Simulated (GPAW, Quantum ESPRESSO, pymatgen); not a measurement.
**How much do settings move the PBEsol cell of YCo5?**

The experiment: a structure determination of YCo5 (Zeitschrift fuer Metallkunde 82 73 1991; from the Crystallography Open Database) gives coordinates of symmetry P6/mmm and, in the standard setting, a = 4.9510 Å, c = 3.9750 Å; the temperature isn't stated. Of 1 other database entry left by a screen for date, conditions and known doubts (one for each paper, copies merged, outliers from papers on other subjects dropped), 1 agrees within 0.3 % on the edges; its volume differs by -0.3 %. An edge of 4.945 Å at 290 K is reported in arxiv:1806.04650. The runs start from another database entry of the same phase, not among these (a = 4.9140 Å, c = 3.9820 Å). The calculations give a static lattice, without the thermal and zero-point expansion that the measured cell holds, so a cell somewhat smaller than measured can be the better one. Measured, YCo5 is ferro- or ferrimagnetic below 975 K (arxiv:1806.04650), and the spin runs start from parallel moments. Before PBEsol is judged against this, how far do numerical settings move its result?

Calculated with Quantum ESPRESSO 7.5; plane-wave DFT, scalar-relativistic, without spin-orbit coupling; levels PBEsol, program as each step says.

## (1) The starting structure

The structure is hexagonal, space group P6/mmm (No. 191). Conventional cell: a = 4.914 Å, b = 4.914 Å, c = 3.982 Å, α = 90.00°, β = 90.00°, γ = 120.00°. Nearest to Y lie 18 Co at 2.84 to 3.16 Å. Co has 9 Co at 2.44 to 2.84 Å and 3 Y at 2.84 Å nearest. Co has 8 Co at 2.44 to 2.46 Å and 4 Y at 3.16 Å nearest. Farther neighbours are not listed.

As a file:

```cif
data_structure
_symmetry_space_group_name_H-M 'P 1'
_symmetry_Int_Tables_number 1
_cell_length_a 4.9140
_cell_length_b 4.9140
_cell_length_c 3.9820
_cell_angle_alpha 90.000
_cell_angle_beta 90.000
_cell_angle_gamma 120.000
_cell_volume 83.27
loop_
_atom_site_label
_atom_site_type_symbol
_atom_site_fract_x
_atom_site_fract_y
_atom_site_fract_z
_atom_site_occupancy
Y1 Y 0.00000 0.00000 0.00000 1
Co2 Co 0.33333 0.66667 0.00000 1
Co3 Co 0.66667 0.33333 0.00000 1
Co4 Co 0.50000 0.00000 0.50000 1
Co5 Co 0.50000 0.50000 0.50000 1
Co6 Co 0.00000 0.50000 0.50000 1
```

## (2) PBEsol, the base run (Quantum ESPRESSO, GBRV 1.5 ultrasoft)

The work starts with PBEsol at the base settings of this series. The cutoff is 544 eV.

pw.in

```
&control
  calculation = 'vc-relax'
  pseudo_dir = './'
  outdir = './tmp'
  disk_io = 'none'
  tstress = .true.
  tprnfor = .true.
  forc_conv_thr = 3.89e-04
  etot_conv_thr = 1.0e-4
  nstep = 60
/
&system
  ibrav = 0
  nat = 6
  ntyp = 2
  ecutwfc = 40
  ecutrho = 240
  occupations = 'smearing'
  smearing = 'fd'
  degauss = 0.00367
  nspin = 2
  starting_magnetization(2) = 0.40
/
&electrons
  conv_thr = 3.0e-08
  mixing_beta = 0.4
  electron_maxstep = 120
/
&ions
/
&cell
  press_conv_thr = 0.15
/
ATOMIC_SPECIES
  Y 88.906 y_pbesol_v1.4.uspp.F.UPF
  Co 58.933 co_pbesol_v1.2.uspp.F.UPF
CELL_PARAMETERS angstrom
  4.91400000 0.00000000 0.00000000
  -2.45700000 4.25564883 0.00000000
  0.00000000 0.00000000 3.98200000
ATOMIC_POSITIONS crystal
  Y 0.00000000 0.00000000 0.00000000
  Co 0.33333333 0.66666667 0.00000000
  Co 0.66666667 0.33333333 0.00000000
  Co 0.50000000 0.00000000 0.50000000
  Co 0.50000000 0.50000000 0.50000000
  Co 0.00000000 0.50000000 0.50000000
K_POINTS automatic
  8 8 8 0 0 0
```

On the command line:

```
> OMP_NUM_THREADS=1 mpirun -n 4 pw.x -nk 4 -in pw.in > pw.x.log
```

The program printed:

```text
Program PWSCF v.7.5 starts

     This program is part of the open-source Quantum ESPRESSO suite
     for quantum simulation of materials; please cite
         "P. Giannozzi et al., J. Phys.:Condens. Matter 21 395502 (2009);
         "P. Giannozzi et al., J. Phys.:Condens. Matter 29 465901 (2017);
         "P. Giannozzi et al., J. Chem. Phys. 152 154105 (2020);
          URL
     in publications or presentations arising from this work. More details at

     Parallel version (MPI & OpenMP), running on       4 processor cores
     Number of MPI processes:                 4
     Threads/MPI process:                     1

     MPI processes distributed on     1 nodes
     102332 MiB available memory on the printing compute node when the environment starts

     Current dimensions of program PWSCF are:
     Max number of different atomic species (ntypx) = 10
     Max number of k-points (npk) =  40000
     Max angular momentum in pseudopotentials (lmaxx) =  4
     Message from routine setup:
     using ibrav=0 with symmetry is DISCOURAGED, use correct ibrav instead

     K-points division:     npool     =       4
     Subspace diagonalization in iterative solution of the eigenvalue problem:
     a serial algorithm will be used

     G-vector sticks info
     --------------------
     sticks:   dense  smooth     PW     G-vecs:    dense   smooth      PW
     Sum        1417     955    283                35401    19189    3167

     Using Slab Decomposition

     bravais-lattice index     =            0
     lattice parameter (alat)  =       9.2861  a.u.
     unit-cell volume          =     561.9514 (a.u.)^3
     number of atoms/cell      =            6
     number of atomic types    =            2
     number of electrons       =        96.00
     number of Kohn-Sham states=           58
     kinetic-energy cutoff     =      40.0000  Ry
     charge density cutoff     =     240.0000  Ry
     scf convergence threshold =      3.0E-08
     mixing beta               =       0.4000
     number of iterations used =            8  plain     mixing
     energy convergence thresh.=      1.0E-04
     force convergence thresh. =      3.9E-04
     press convergence thresh. =      1.5E-01
     Exchange-correlation= SLA  PW   PSX  PSC
                           (   1   4  10   8   0   0   0)
     nstep                     =           60

     celldm(1)=   9.286114  celldm(2)=   0.000000  celldm(3)=   0.000000
     celldm(4)=   0.000000  celldm(5)=   0.000000  celldm(6)=   0.000000

     crystal axes: (cart. coord. in units of alat)
               a(1) = (   1.000000   0.000000   0.000000 )
               a(2) = (  -0.500000   0.866025   0.000000 )
               a(3) = (   0.000000   0.000000   0.810338 )

     reciprocal axes: (cart. coord. in units 2 pi/alat)
               b(1) = (  1.000000  0.577350 -0.000000 )
               b(2) = (  0.000000  1.154701  0.000000 )
               b(3) = (  0.000000 -0.000000  1.234053 )

     PseudoPot. # 1 for Y  read from file:
     ./y_pbesol_v1.4.uspp.F.UPF
     Pseudo is Ultrasoft + core correction, Zval = 11.0
     Generated by new atomic code, or converted to UPF format
     Using radial grid of  885 points,  6 beta functions with:
                l(1) =   0
                l(2) =   0
                l(3) =   1
                l(4) =   1
                l(5) =   2
                l(6) =   2
     Q(r) pseudized with  8 coefficients,  rinner =    1.200   1.200   1.200
                                                       1.200   1.200

     PseudoPot. # 2 for Co read from file:
     ./co_pbesol_v1.2.uspp.F.UPF
     Pseudo is Ultrasoft + core correction, Zval = 17.0
     Generated by new atomic code, or converted to UPF format
     Using radial grid of  863 points,  6 beta functions with:
                l(1) =   0
                l(2) =   0
                l(3) =   1
                l(4) =   1
[...]
Q(r) pseudized with  8 coefficients,  rinner =    1.200   1.200   1.200
                                                       1.200   1.200

     atomic species   valence    mass     pseudopotential
     Y                11.00    88.90600     Y ( 1.00)
     Co               17.00    58.93300     Co( 1.00)

     Starting magnetic structure
     atomic species   magnetization
     Y               0.000
     Co              0.400

     24 Sym. Ops., with inversion, found

   Cartesian axes

     site n.     atom                  positions (alat units)
         1        Y      tau(   1) = (   0.0000000   0.0000000   0.0000000  )
         2        Co     tau(   2) = (  -0.0000000   0.5773503   0.0000000  )
         3        Co     tau(   3) = (   0.5000000   0.2886751   0.0000000  )
         4        Co     tau(   4) = (   0.5000000   0.0000000   0.4051689  )
         5        Co     tau(   5) = (   0.2500000   0.4330127   0.4051689  )
         6        Co     tau(   6) = (  -0.2500000   0.4330127   0.4051689  )

     number of k points=    50  Fermi-Dirac smearing, width (Ry)=  0.0037
     [... k-point list left out ...]

     Dense  grid:    35401 G-vectors     FFT dimensions: (  45,  45,  40)

     Smooth grid:    19189 G-vectors     FFT dimensions: (  40,  40,  32)

[...]
1.200   1.200

     atomic species   valence    mass     pseudopotential
     Y                11.00    88.90600     Y ( 1.00)
     Co               17.00    58.93300     Co( 1.00)

     Starting magnetic structure
     atomic species   magnetization
     Y              -0.020
     Co              0.101

     24 Sym. Ops., with inversion, found

   Cartesian axes

     site n.     atom                  positions (alat units)
         1        Y      tau(   1) = (  -0.0000000   0.0000000  -0.0000000  )
         2        Co     tau(   2) = (  -0.0000000   0.5686463   0.0000000  )
         3        Co     tau(   3) = (   0.4924621   0.2843231  -0.0000000  )
         4        Co     tau(   4) = (   0.4924621  -0.0000000   0.3961405  )
         5        Co     tau(   5) = (   0.2462311   0.4264847   0.3961405  )
         6        Co     tau(   6) = (  -0.2462311   0.4264847   0.3961405  )

     number of k points=    50  Fermi-Dirac smearing, width (Ry)=  0.0037
     [... k-point list left out ...]

     Dense  grid:    33397 G-vectors     FFT dimensions: (  45,  45,  40)

     Smooth grid:    18221 G-vectors     FFT dimensions: (  40,  40,  30)

     Estimated max dynamical RAM per process >     121.48 MB

     Estimated total dynamical RAM >     436.99 MB

     Check: negative core charge=   -0.000027
     Generating pointlists ...

     Initial potential from superposition of free atoms

     starting charge      90.9958, renormalised to      96.0000
     Starting wfcs are   78 randomized atomic wfcs

[...]
per-process dynamical memory:    93.1 Mb

     Self-consistent Calculation

[...]
c_bands:  1 eigenvalues not converged
     c_bands:  1 eigenvalues not converged
     c_bands:  1 eigenvalues not converged
     c_bands:  1 eigenvalues not converged
     c_bands:  1 eigenvalues not converged
[...]
total energy              =   -1584.05947541 Ry
[...]
iteration # 16     ecut=    40.00 Ry     beta= 0.40
     Davidson diagonalization with overlap
     ethr =  1.66E-10,  avg # of iterations =  2.8

     total cpu time spent up to now is      601.5 secs

     total energy              =   -1584.05947544 Ry
     estimated scf accuracy    <       0.00000014 Ry

     total magnetization       =     7.08 Bohr mag/cell
     absolute magnetization    =     8.52 Bohr mag/cell

     iteration # 17     ecut=    40.00 Ry     beta= 0.40
     Davidson diagonalization with overlap
     ethr =  1.48E-10,  avg # of iterations =  2.2

     total cpu time spent up to now is      606.4 secs

     total energy              =   -1584.05947545 Ry
     estimated scf accuracy    <          7.9E-09 Ry

     total magnetization       =     7.08 Bohr mag/cell
     absolute magnetization    =     8.52 Bohr mag/cell

     iteration # 18     ecut=    40.00 Ry     beta= 0.40
     Davidson diagonalization with overlap
     ethr =  8.20E-12,  avg # of iterations =  2.7

     total cpu time spent up to now is      612.0 secs

     total energy              =   -1584.05947545 Ry
     estimated scf accuracy    <          2.1E-09 Ry

     total magnetization       =     7.08 Bohr mag/cell
     absolute magnetization    =     8.52 Bohr mag/cell

     iteration # 19     ecut=    40.00 Ry     beta= 0.40
     Davidson diagonalization with overlap
     ethr =  2.14E-12,  avg # of iterations =  2.8

     total cpu time spent up to now is      617.1 secs

     total energy              =   -1584.05947545 Ry
     estimated scf accuracy    <          5.0E-10 Ry

     total magnetization       =     7.08 Bohr mag/cell
     absolute magnetization    =     8.52 Bohr mag/cell

     iteration # 20     ecut=    40.00 Ry     beta= 0.40
     Davidson diagonalization with overlap
     ethr =  5.17E-13,  avg # of iterations =  2.5

     Magnetic moment per site  (integrated on atomic sphere of radius R)
[...]
atom   2 (R=0.202)  charge= 15.4593  magn=  1.5406
     atom   3 (R=0.202)  charge= 15.4593  magn=  1.5406
     atom   4 (R=0.202)  charge= 15.4482  magn=  1.5645
     atom   5 (R=0.202)  charge= 15.4482  magn=  1.5645
     atom   6 (R=0.202)  charge= 15.4482  magn=  1.5645

     total cpu time spent up to now is      622.1 secs

     End of self-consistent calculation
     [... eigenvalues left out ...]
     the Fermi energy is    16.6084 ev

!    total energy              =   -1584.05947545 Ry
     estimated scf accuracy    <          3.7E-11 Ry
     smearing contrib. (-TS)   =      -0.00596042 Ry
     internal energy E=F+TS    =   -1584.05351503 Ry

     The total energy is F=E-TS. E is the sum of the following terms:
     one-electron contribution =    -986.97135576 Ry
     hartree contribution      =     548.02096397 Ry
     xc contribution           =    -189.04707541 Ry
     ewald contribution        =    -956.05604784 Ry

     total magnetization       =     7.08 Bohr mag/cell
     absolute magnetization    =     8.52 Bohr mag/cell

     convergence has been achieved in  20 iterations

     Forces acting on atoms (cartesian axes, Ry/au):

[...]
atom    2 type  2   force =    -0.00000000   -0.00000000   -0.00000000
     atom    3 type  2   force =    -0.00000000   -0.00000000   -0.00000000
     atom    4 type  2   force =     0.00000000   -0.00000000    0.00000000
     atom    5 type  2   force =    -0.00000000    0.00000000   -0.00000000
     atom    6 type  2   force =    -0.00000000    0.00000000   -0.00000000

     Total force =     0.000000     Total SCF correction =     0.000000

     Computing stress (Cartesian axis) and pressure

          total   stress  (Ry/bohr**3)                   (kbar)     P=        0.29
   0.00000117   0.00000000   0.00000000            0.17        0.00        0.00
   0.00000000   0.00000117   0.00000000            0.00        0.17        0.00
   0.00000000   0.00000000   0.00000349            0.00        0.00        0.51

     Message from routine punch:
     Nothing written, as per user request (disk_io='none')

     [... timings left out ...]
=------------------------------------------------------------------------------=
   JOB DONE.
=------------------------------------------------------------------------------=
```

Elapsed: 10 min, on 4 MPI ranks of Intel Xeon 6975P-C (Granite Rapids), shared host; peak memory 0.65 GiB.

The steps of the relaxation:

```csv
step,energy less that of the first step (eV),largest force (eV/Å),volume (Å³)
1,0.0000,0.0000,83.27
2,-0.1049,0.0000,79.98
3,-0.1117,0.0000,78.99
4,-0.1118,0.0000,78.96
5,-0.1118,0.0000,78.96
6,-0.1118,0.0000,78.97
7,-0.1118,0.0000,79.00
8,-0.1118,0.0000,78.98
9,-0.1096,0.0000,78.98
```

```csv
"conventional cell, symmetrised",before,after,change
a (Å),4.914,4.840,-1.5 %
b (Å),4.914,4.840,-1.5 %
c (Å),3.982,3.893,-2.2 %
volume (Å³/atom),13.88,13.16,-5.2 %
```

The relaxed structure:

```
CELL_PARAMETERS angstrom
4.83992 0.00000 0.00000
-2.41996 4.19149 0.00000
0.00000 0.00000 3.89327
ATOMIC_POSITIONS crystal
Y 0.00000 0.00000 0.00000
Co 0.33333 0.66667 0.00000
Co 0.66667 0.33333 0.00000
Co 0.50000 0.00000 0.50000
Co 0.50000 0.50000 0.50000
Co 0.00000 0.50000 0.50000
```

Quantum ESPRESSO ends a cell relaxation with one calculation on a basis chosen anew, whose energy isn't comparable with those of the walk. The program keeps the symmetry of the start, so no distortion to lower symmetry was tested.

Conventional cell: a = 4.8399 Å (-2.24 %), c = 3.8933 Å (-2.06 %); volume 13.163 Å³ an atom; total moment 7.08 μB a primitive cell.

PBEsol: volume error -6.4 %.

## (3) PBEsol, k-mesh 4×4×4

This run takes the base input with another k-mesh, to see whether the cell has converged in Brillouin-zone sampling.

pw.in: that of step 2 with these lines changed.

```diff
@@ -48,2 +48,2 @@
 K_POINTS automatic
-  8 8 8 0 0 0
+  4 4 4 0 0 0
```

The program printed:

```text
[banner, memory and clock lines left out]
Program PWSCF v.7.5 starts

          URL

     Message from routine setup:
     using ibrav=0 with symmetry is DISCOURAGED, use correct ibrav instead

     G-vector sticks info

     bravais-lattice index     =            0
     lattice parameter (alat)  =       9.2861  a.u.
     unit-cell volume          =     561.9514 (a.u.)^3
     number of atoms/cell      =            6
[...]
-0.00000000   0.00000151  -0.00000000           -0.00        0.22       -0.00
  -0.00000000  -0.00000000   0.00000199           -0.00       -0.00        0.29

     Message from routine punch:
     Nothing written, as per user request (disk_io='none')

     [... timings left out ...]
Note: The following floating-point exceptions are signalling: IEEE_UNDERFLOW_FLAG IEEE_DENORMAL
Note: The following floating-point exceptions are signalling: IEEE_UNDERFLOW_FLAG IEEE_DENORMAL
[key lines of the parts left out:]
!    total energy              =   -1584.06048378 Ry
total magnetization       =     7.28 Bohr mag/cell
the Fermi energy is    16.5591 ev
convergence has been achieved in  21 iterations
```

Wall time 2.7 min (4 MPI ranks); peak memory 0.48 GiB; 11 min of CPU time.

Conventional cell: a = 4.8341 Å (-2.36 %), c = 3.9113 Å (-1.60 %); volume 13.193 Å³ an atom; total moment 7.28 μB a primitive cell.

PBEsol, k-mesh 4×4×4: volume error -6.2 %, against -6.4 % for PBEsol; the edges move by 0.46 % at most.

## (4) PBEsol, k-mesh 6×6×6

This run takes the base input with another k-mesh, to see whether the cell has converged in Brillouin-zone sampling.

pw.in: that of step 3 with these lines changed.

```diff
@@ -48,2 +48,2 @@
 K_POINTS automatic
-  4 4 4 0 0 0
+  6 6 6 0 0 0
```

The program printed:

```text
[banner, memory and clock lines left out]
Program PWSCF v.7.5 starts

          URL

     Message from routine setup:
     using ibrav=0 with symmetry is DISCOURAGED, use correct ibrav instead

     G-vector sticks info

     bravais-lattice index     =            0
     lattice parameter (alat)  =       9.2861  a.u.
     unit-cell volume          =     561.9514 (a.u.)^3
     number of atoms/cell      =            6
[...]
-0.00000000   0.00000242   0.00000000           -0.00        0.36        0.00
   0.00000000   0.00000000   0.00000475            0.00        0.00        0.70

     Message from routine punch:
     Nothing written, as per user request (disk_io='none')

     [... timings left out ...]
Note: The following floating-point exceptions are signalling: IEEE_UNDERFLOW_FLAG IEEE_DENORMAL
Note: The following floating-point exceptions are signalling: IEEE_UNDERFLOW_FLAG IEEE_DENORMAL
[key lines of the parts left out:]
!    total energy              =   -1584.05937901 Ry
total magnetization       =     7.09 Bohr mag/cell
the Fermi energy is    16.5967 ev
convergence has been achieved in  21 iterations
```

Run time: 5.2 min. Hardware: 4 MPI ranks; peak memory 0.55 GiB.

Conventional cell: a = 4.8434 Å (-2.17 %), c = 3.8899 Å (-2.14 %); volume 13.171 Å³ an atom; total moment 7.09 μB a primitive cell.

PBEsol, k-mesh 6×6×6: volume error -6.4 %, against -6.4 % for PBEsol; the edges move by 0.09 % at most.

(Part 1 of 2 ends here.)

[Logs are printed without paths, hosts, clocks, repeated set-up lines and the standing remarks that a program may print on its own settings, such as how far it seeks lower states.]

[Hosts, paths, dates, database ids (printed as entryN), source tags and the programs' standing remarks are cut or masked in the printed files.]

[Quantum ESPRESSO's closing line is left out.]
